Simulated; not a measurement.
# Bands by layer and vacuum level of monolayer InSe, strain -1 %, part 2 of 2

Aim: the bands that angle-resolved photoemission would see on monolayer InSe, strain -1 %, and the vacuum level. Spin–orbit coupling is left out of the bands unless a step names it.

DFT, PBEsol, plane-wave PAW, scalar-relativistic; PAW set soft_1.

So far, gap on the k-mesh (eV): step 2 (relaxing the atoms) 1.80.

### Step 3. Layer-resolved bands, DOS and potential (continued)

A(k,E), total over k along the path and E. Zero: valence-band maximum.

Ten even steps from '_' (0.0 eV⁻¹) to '@' (5.1 eV⁻¹), each cell a mean:
```
--..________....____::::__::--..::++##++==--::..--**==....--
::::::::--::::::==--..________..______..::----==--::::::::::
........____..::::--::______..--..________________________..
------==****++--..__..--::--..__..++--..____________::------
::--::..________..::..__..____::::..--++++==----++++==----::
____________________::::..::::____________::----..__________
________________________....________________________________
____________________________________________________________
____________________________________________________________
__________::------====**@@**====------::____________________
____::----______==**%%@@**@@@@**++==....::--..______________
**++==..____--**--++--______::++..::==****++******++****++**
--::..::==%%**--==..__________..==--------==****##**--::----
__..==####--::--__________________::..____________..==::____
--==++::....________________________..----------------++==--
--::__________::--::::::----::::----____________________::--
__________..--______________________--..____________________
......----..__________________________..--::____________....
::::..______..____________________________..--::::----::::::
::::----::::..::--::--::::::----::::::------::----::----::::
____________________________________________________________
____________________________________________________________
```
Columns: k along the path (Å⁻¹) from 0 to 2.50; rows upwards: E (eV) from -6.77 to 5.03.

A(k,E), top over k along the path and E. Zero: valence-band maximum.

Ten even steps from '_' (0.00 eV⁻¹) to '@' (2.44 eV⁻¹), each cell a mean:
```
::..__________..____....__....__::==++==--::....::==--....::
................--::__________..________..::----::..........
______________....::::______..::..__________________________
::::::::--==--::..__..--::::..__..--::______________..::::::
......__________..::..________::....::--==--::------::......
____________________::::..::::____________..::::..__________
________________________..__________________________________
____________________________________________________________
____________________________________________________________
__________..::::::----++@@**==----::::..____________________
____..::::______--**%%@@**@@@@**++==....::::..______________
====--..____--++--++--______::++..::==****++++++========--==
::::..::==##++--==..__________..==--::----==++******--::::::
____--****--::::__________________::..____________..--::____
--==++::....________________________..::::::::::::::::====--
::::__________::--::::::::::::::--::____________________::::
__________..::______________________::..____________________
......----..__________________________..::::____________....
::::..____________________________________..--::::::--::::::
::::::::....__............................::::::::..::::::::
____________________________________________________________
____________________________________________________________
```
Columns: k along the path (Å⁻¹) from 0 to 2.50; rows upwards: E (eV) from -6.77 to 5.03.

A(k,E), middle over k along the path and E. Zero: valence-band maximum.

Ten even steps from '0' (0.01 eV⁻¹) to '9' (1.43 eV⁻¹), each cell a mean:
```
310000110033135125654321384223
555565323410000200012334324555
222210144100000220000000000012
443699631001110026300000002334
575300001100000111456433576665
000000000011011000001344200000
000000000000000000000000000000
000000000000000000000000000000
000000000000000000000000000000
000013333333333333320000000000
003540000111111111013520000000
763000110100000100111145556767
221113211000000011111222232232
003442110000000001100000001100
112111000000000000123434433311
110000012112222121000000000011
000000100000000000100000000000
000110000000000000001000000000
000001110000000001100011111000
333444346675657665454433333333
000000000000000000000000000000
000000000000000000000000000000
```
Columns: k along the path (Å⁻¹) from 0 to 2.50; rows upwards: E (eV) from -6.77 to 5.03.

Peaks of A(k,E) at the labelled points: for each region the eleven nearest the zero at most, each over 6 % of that point's highest, and the highest may be left out; weight and spread sum the levels within three half widths or 0.3 eV, so near peaks share levels. Peaks of the spectral function, the first 40 of 83 rows:

```
point  weight on  E (eV)  A (1/eV)  weight near the peak  rms spread of levels (eV)
    K      total   -5.45     6.267                     1                          0
    K      total   -4.67     6.247                     1                          0
    K      total   -3.19     6.336                     1                          0
    K      total   -2.83     6.457                     1                          0
    K      total   -1.77     6.462                     1                          0
    K      total   -1.27     6.793                     2                       0.09
    K      total   -1.09     6.708                     2                       0.09
    K      total    2.51      6.32                     1                          0
    K      total    3.31     6.215                     1                          0
    K      total    4.07     6.408                     1                          0
    K      total    5.03     6.251                     1                          0
    K        top   -5.45     2.131                 0.339                          0
    K        top   -4.67     2.821                 0.452                          0
    K        top   -3.19     2.666                  0.42                          0
    K        top   -2.83     2.947                 0.458                          0
    K        top   -1.77     2.476                 0.383                          0
    K        top   -1.27     2.889                 0.672                      0.086
    K        top   -1.09     1.643                 0.672                      0.086
    K        top    2.51     1.347                 0.213                          0
    K        top    3.31     2.082                 0.336                          0
    K        top    4.07     1.311                 0.204                          0
    K        top    5.03     2.118                 0.339                          0
    K     middle   -5.45     2.005                 0.321                          0
    K     middle   -4.67     0.605                 0.096                          0
    K     middle   -3.19     1.004                  0.16                          0
    K     middle   -2.83     0.561                 0.085                          0
    K     middle   -1.77     1.509                 0.233                          0
    K     middle   -1.27     1.015                 0.656                      0.069
    K     middle   -1.09     3.421                 0.656                      0.069
    K     middle    2.51     3.624                 0.575                          0
    K     middle    3.31      2.05                 0.328                          0
    K     middle    4.07     3.784                 0.593                          0
    K     middle    5.03     2.012                 0.321                          0
    Γ      total   -5.49     6.333                     1                          0
    Γ      total   -3.09     6.362                     1                          0
    Γ      total   -0.35     16.55                     5                      0.099
    Γ      total   -0.27     16.73                     5                      0.099
    Γ      total   -0.09      7.47                     5                      0.099
    Γ      total    1.81     6.199                     1                          0
    Γ      total    2.97     6.395                     1                          0
```

The DOS has structure finer than the step of the table below, so its rows give means over 1 eV, whole bins alone (the curve runs from -15.9 to 6.05 eV). Peaks (eV: height): total -13.5: 33.7, -11.3: 5.56, -1.3: 6.25, 5.0: 5.40; Se 4p -2.6: 2.91, -1.6: 4.82, -1.3: 5.16, 0.0: 1.97; In 5p -2.6: 1.83, 4.4: 2.07, 5.0: 3.06, 5.4: 3.12; Se 4s -14.0: 1.41, -11.3: 3.82; In 5s -5.4: 2.59, -4.6: 0.817, 3.1: 1.52.

DOS against E, zero at the valence-band maximum; means over each step; values in states/eV/cell:

```csv
E (eV),total,Se 4p,In 5p,Se 4s,In 5s,In 4d
-15,4.1e-5,0,0,5.3e-6,0,3.5e-5
-14,14.8,0.0677,0.0846,0.479,0.0240,14.1
-13,5.32,0.0149,0.0194,0.0958,0.0305,5.16
-12,2.07,0.0212,0.287,1.32,0.154,0.285
-11,1.80,0.00582,0.228,1.24,0.0334,0.294
-10,0,0,0,0,0,0
-9,0,0,0,0,0,0
-8,0,0,0,0,0,0
-7,0,0,0,0,0,0
-6,0.547,0.182,0.0400,0.0158,0.303,0.00265
-5,2.29,0.807,0.310,0.119,1.03,0.00972
-4,0.760,0.381,0.0656,0.0561,0.247,0.00424
-3,1.85,1.04,0.531,0.0707,0.177,0.00917
-2,3.40,2.50,0.740,0.0437,0.0697,0.0249
-1,3.81,2.85,0.753,0.0304,0.121,0.0299
0,1.34,0.961,0.252,0.00768,0.0854,0.00822
1,3.5e-5,1.1e-5,6.1e-6,5.4e-6,1.1e-5,0
2,0.464,0.155,0.177,0.0340,0.0740,0.00204
3,3.27,1.13,0.861,0.118,1.00,0.00954
4,1.40,0.224,0.881,0.0831,0.0707,0.00338
5,3.95,0.674,2.27,0.115,0.210,0.00615
```

Simulated valence spectra by photon energy, shown to 13 eV, since a deeper line would dwarf them at some energies; the 100 % can be that line's tail at the edge; this run's widths, added to any smearing of the DOS itself: Gaussian 0.3 eV, Lorentzian 0.2 eV plus 0.05 an eV of depth. Table of intensity by binding energy, zero at the valence-band maximum; values in % of the maximum within 13 eV:

```csv
binding energy (eV),21.2 eV,40.8 eV,250 eV,1486.7 eV,5950 eV
-1.0,2.13,0.539,0.820,0.737,1.27
-0.5,5.26,0.945,1.61,1.41,2.60
0.0,32.9,4.37,8.41,7.15,14.3
0.5,51.8,6.78,13.1,11.1,22.1
1.0,70.8,9.19,17.7,15.0,29.4
1.5,99.4,12.7,24.5,20.4,38.7
2.0,63.7,8.36,16.1,13.7,26.7
2.5,45.9,6.17,12.0,10.5,21.7
3.0,26.3,3.89,7.77,6.88,15.6
3.5,13.8,2.47,5.10,4.60,11.7
4.0,12.8,2.40,4.94,4.52,11.8
4.5,18.6,3.20,6.80,6.31,17.1
5.0,17.0,3.25,7.40,7.13,21.5
5.5,17.7,3.63,8.82,8.71,28.4
6.0,5.39,1.82,3.32,3.26,8.74
6.5,1.94,1.45,2.00,1.96,3.86
7.0,1.10,1.51,1.86,1.82,2.97
7.5,0.742,1.70,1.99,1.95,2.87
8.0,0.549,1.98,2.26,2.22,3.12
8.5,0.429,2.37,2.69,2.64,3.66
9.0,0.347,2.93,3.34,3.28,4.58
9.5,0.288,3.76,4.36,4.26,6.17
10.0,0.244,5.08,6.12,5.94,9.26
10.5,-,7.60,9.91,9.51,16.9
11.0,-,13.7,20.4,19.2,40.7
11.5,-,21.1,31.8,30.0,64.6
12.0,-,26.6,34.3,33.1,58.1
12.5,-,44.3,48.0,47.4,59.7
```

Maxima picked by a test of local sharpness, so broad peaks and shoulders can be missing; peaks within 0.45 eV of a curve's cut are left out. Valence peaks, by row:

| photon energy (eV) | binding energy (eV) | height (% of the maximum within 13 eV) | main shell | its share (%) |
| --- | --- | --- | --- | --- |
| 21.2 | 5.37 | 19.16 | Se 4p | 94.52 |
| 21.2 | 4.67 | 19.85 | Se 4p | 96.23 |
| 21.2 | 2.52 | 46.15 | Se 4p | 93.73 |
| 21.2 | 1.47 | 100 | Se 4p | 97.26 |
| 40.8 | 13.62 | 227.5 | In 4d | 99.68 |
| 40.8 | 1.47 | 12.81 | Se 4p | 88.16 |
| 250 | 13.67 | 224.2 | In 4d | 98.41 |
| 250 | 5.37 | 9.52 | Se 4p | 43.27 |
| 250 | 1.47 | 24.66 | Se 4p | 89.7 |
| 1487 | 13.67 | 224.7 | In 4d | 98.64 |
| 1487 | 5.37 | 9.399 | In 5s | 38.24 |
| 1487 | 1.52 | 20.51 | Se 4p | 85.16 |
| 5950 | 13.67 | 214.1 | In 4d | 94.47 |
| 5950 | 11.52 | 64.86 | Se 4s | 69.53 |
| 5950 | 5.37 | 30.86 | In 5s | 59.7 |
| 5950 | 2.57 | 22.15 | Se 4p | 61.53 |
| 5950 | 1.52 | 38.92 | Se 4p | 78.75 |

From the valence-band maximum. Planar mean, electrostatic potential against z:

```
z (Å)  planar mean, electrostatic potential (eV)
  0.0                                       6.05
  0.5                                       6.05
  1.0                                       6.05
  1.5                                       6.05
  2.0                                       6.05
  2.5                                       6.05
  3.0                                       6.05
  3.5                                       6.05
  4.0                                       6.04
  4.5                                       6.04
  5.0                                       6.02
  5.5                                       5.95
  6.0                                       5.60
  6.5                                       4.06
  7.0                                      0.160
  7.5                                     -0.878
  8.0                                      -4.61
  8.5                                      -6.39
  9.0                                      -5.74
  9.5                                      -1.38
 10.0                                       2.85
 10.5                                       2.23
 11.0                                      -3.00
 11.5                                      -6.21
 12.0                                      -6.33
 12.5                                      -3.27
 13.0                                     -0.560
 13.5                                       1.02
 14.0                                       4.76
 14.5                                       5.75
 15.0                                       5.98
 15.5                                       6.03
 16.0                                       6.04
 16.5                                       6.04
 17.0                                       6.05
 17.5                                       6.05
 18.0                                       6.05
 18.5                                       6.05
 19.0                                       6.05
 19.5                                       6.05
 20.0                                       6.05
```

Shapes are the site's partial DOS without matrix elements, which overweights lines from ligand s bands. Intensity against emission energy less the core level's binding energy, zero at the valence-band maximum; read off at these points; values in % of the unpolarised maximum:

| emission energy less the core level's binding energy (eV) | Se K-beta valence | Se K-beta valence, E along x | Se K-beta valence, E along y | Se K-beta valence, E along z | Se L3-N1 |
| --- | --- | --- | --- | --- | --- |
| -15.5 | 1.79 | 1.78 | 1.78 | 1.80 | 9.87 |
| -15.0 | 2.09 | 2.08 | 2.08 | 2.10 | 15.0 |
| -14.5 | 2.45 | 2.45 | 2.45 | 2.45 | 23.6 |
| -14.0 | 2.79 | 2.83 | 2.83 | 2.73 | 32.3 |
| -13.5 | 3.01 | 3.08 | 3.08 | 2.85 | 35.9 |
| -13.0 | 3.08 | 3.19 | 3.19 | 2.86 | 43.7 |
| -12.5 | 3.14 | 3.27 | 3.27 | 2.87 | 63.2 |
| -12.0 | 3.23 | 3.39 | 3.39 | 2.92 | 88.0 |
| -11.5 | 3.37 | 3.54 | 3.54 | 3.02 | 99.6 |
| -11.0 | 3.55 | 3.73 | 3.73 | 3.19 | 77.5 |
| -10.5 | 3.81 | 4.00 | 4.00 | 3.44 | 45.0 |
| -10.0 | 4.20 | 4.41 | 4.41 | 3.78 | 25.8 |
| -9.5 | 4.75 | 5.00 | 5.00 | 4.24 | 16.2 |
| -9.0 | 5.49 | 5.81 | 5.81 | 4.84 | 11.1 |
| -8.5 | 6.49 | 6.93 | 6.93 | 5.62 | 8.21 |
| -8.0 | 7.86 | 8.47 | 8.47 | 6.64 | 6.43 |
| -7.5 | 9.80 | 10.7 | 10.7 | 8.03 | 5.37 |
| -7.0 | 12.6 | 13.9 | 13.9 | 9.94 | 4.88 |
| -6.5 | 16.6 | 18.6 | 18.6 | 12.6 | 5.08 |
| -6.0 | 22.1 | 25.1 | 25.1 | 16.3 | 6.54 |
| -5.5 | 28.4 | 32.3 | 32.3 | 20.5 | 9.23 |
| -5.0 | 33.9 | 38.4 | 38.4 | 25.0 | 9.04 |
| -4.5 | 38.7 | 42.7 | 42.7 | 30.6 | 7.58 |
| -4.0 | 44.1 | 46.5 | 46.5 | 39.3 | 7.31 |
| -3.5 | 52.4 | 52.7 | 52.7 | 52.0 | 7.39 |
| -3.0 | 64.8 | 62.9 | 62.9 | 68.5 | 6.89 |
| -2.5 | 79.6 | 75.5 | 75.5 | 87.6 | 5.96 |
| -2.0 | 93.3 | 87.0 | 87.0 | 106 | 5.51 |
| -1.5 | 99.9 | 92.6 | 92.6 | 114 | 5.13 |
| -1.0 | 94.6 | 87.8 | 87.8 | 108 | 3.96 |
| -0.5 | 80.1 | 72.7 | 72.7 | 94.8 | 2.95 |
| 0.0 | 61.5 | 53.5 | 53.5 | 77.6 | 2.05 |
| 0.5 | 43.9 | 37.1 | 37.1 | 57.3 | 1.39 |
| 1.0 | 30.6 | 25.9 | 25.9 | 39.9 | 1.05 |

Sums over each group's atoms; left-over states aren't shared out by site. Site centres, by row:

```csv
group,element,shell,occupied states,centre of occupied part (eV),centre up to the window's top (eV)
layer 1,Se,4s,1.74,-11.18,-9.763
layer 1,Se,4p,4.419,-2.144,-0.9217
layer 2,In,5s,1.137,-5.179,-1.883
layer 2,In,5p,1.655,-3.989,0.8867
layer 2,In,4d,9.984,-13.55,-13.53
layer 3,In,5s,1.137,-5.179,-1.883
layer 3,In,5p,1.655,-3.989,0.8867
layer 3,In,4d,9.984,-13.55,-13.53
other layers,Se,4s,1.74,-11.18,-9.763
other layers,Se,4p,4.419,-2.144,-0.9217
```

Recipe: projected DOS times atomic cross section and asymmetry factor (unpolarised light, 60° from the beam), occupied states only, Fermi edge at 77 K, a Lorentzian width of 0.2 eV growing by 0.05 eV per eV of binding energy, and a resolution of 0.3 eV. Each atom is damped by exp[−depth/(λ cos θ)], θ = 75° from the normal, λ from the universal curve. Curves are cut 10 eV under the photon energy, above any shell that the free atom's threshold puts out of reach, or at the lower edge of the window: 10.3 eV at 21.2 eV, 16 eV at 40.8 eV, 16 eV at 250 eV, 16 eV at 1486.7 eV and 16 eV at 5950 eV. Matrix elements of the solid and inelastic losses aren't modelled, nor non-dipole terms, which matter above 3 keV.

How the area divides among the shells (%):

```csv
shell,21.2 eV,40.8 eV,250 eV,1486.7 eV,5950 eV
Se 4s,0.0,1.3,6.6,5.7,18.4
Se 4p,96.1,6.4,11.3,9.1,12.7
In 5s,0.1,0.2,1.2,1.6,6.4
In 5p,3.9,0.3,0.6,1.1,2.8
In 4d,0.0,91.8,80.3,82.5,59.7
```

Regions along c: top from 11.5 to 16.8 Å, middle from 8.9 to 11.5 Å. The top region's edge passes close to a layer, so the weights are only a guide.

States with weight above 0.08 nearest the zero at K of the zone, within the window kept, -5.6 to 5.1 eV (levels that the program groups as degenerate share a row):

```csv
E (eV),"weight, total","weight, top","weight, middle"
-4.68,1.00,0.45,0.10
-3.18,1.00,0.42,0.16
-2.83,1.00,0.46,0.09
-1.77,1.00,0.38,0.23
-1.28,1.00,0.44,0.12
-1.10,1.00,0.23,0.54
2.50,1.00,0.21,0.57
3.32,1.00,0.34,0.33
4.07,1.00,0.20,0.59
5.04,1.00,0.34,0.32
```

States with weight above 0.08 nearest the zero at Γ of the zone, within the window kept, -5.6 to 5.1 eV (levels that the program groups as degenerate share a row):

```csv
E (eV),"weight, total","weight, top","weight, middle"
-5.49,1.00,0.19,0.62
-3.09,1.00,0.39,0.21
-0.35,2.00,0.95,0.10
-0.27,2.00,0.96,0.07
-0.08,1.00,0.38,0.24
1.80,1.00,0.43,0.13
2.97,1.00,0.44,0.12
```

States with weight above 0.08 nearest the zero at M of the zone, within the window kept, -5.6 to 5.1 eV (levels that the program groups as degenerate share a row):

```csv
E (eV),"weight, total","weight, top","weight, middle"
-4.89,1.00,0.45,0.10
-2.58,1.00,0.31,0.37
-1.57,1.00,0.43,0.14
-1.47,1.00,0.45,0.10
-1.28,1.00,0.47,0.06
-0.97,1.00,0.28,0.44
2.33,1.00,0.29,0.41
2.47,1.00,0.39,0.22
4.22,1.00,0.36,0.27
4.57,1.00,0.37,0.26
```

The largest force component on a free atom is 0.061 eV/Å. The relaxation held a dispersion term that this run leaves out, so the two needn't agree; the term doesn't enter the levels.

### Step 4. Outcome

- ionisation potential: 6.05 eV
- electron affinity (Kohn–Sham): 4.24 eV

What this shows: The valence top of monolayer InSe, strain -1 % lies 6.05 eV below the vacuum and the lowest empty level 4.24 eV. The gap on the path is indirect, from a point between K and Γ to Γ. At 21.2 eV the valence spectrum has its highest listed peaks within 9.85 eV at 1.5 eV (Se 4p) and 2.5 eV (Se 4p). The shell named is the one with most of the intensity, cross sections included, not always the one with most states there. In the main run, from 1486.7 eV towards hard X-rays the Se 4s share grows by 13 points, as its cross section falls more slowly with photon energy than those of the shells it gains on. The strain counts from the parent's lattice, not from this functional's own. Semilocal functionals put filled localised shells such as In 4d too near the top of the filled states. Spin–orbit coupling is left out, which matters for the heavy atoms here. The affinity uses the Kohn–Sham gap, which is too small, so the true affinity is lower and the true ionisation potential usually higher.

What the underlying runs cost (InSe, 4 atoms, cutoff 420 eV), all on 4 threads of Intel Xeon Platinum 8488C (Sapphire Rapids), shared host:

| run | level | k-mesh | wall time |
| --- | --- | --- | --- |
| relaxation of atoms | PBEsol+D3(BJ) | 6×6×1 | 5 s |
| SCF, states at listed k-points and DOS | PBEsol | 12×12×1 | 9.7 s |

[Logs are printed without paths, hosts, clocks, repeated set-up lines and the standing remarks that a program may print on its own settings, such as how far it seeks lower states.]

[Hosts, paths, dates, database ids (printed as entryN), source tags and the programs' standing remarks are cut or masked in the printed files.]

[Maps of the electrostatic potential energy from the program leave out the sawtooth potential of an applied field or a dipole correction, so their vacuum need not be flat; work functions include it.]
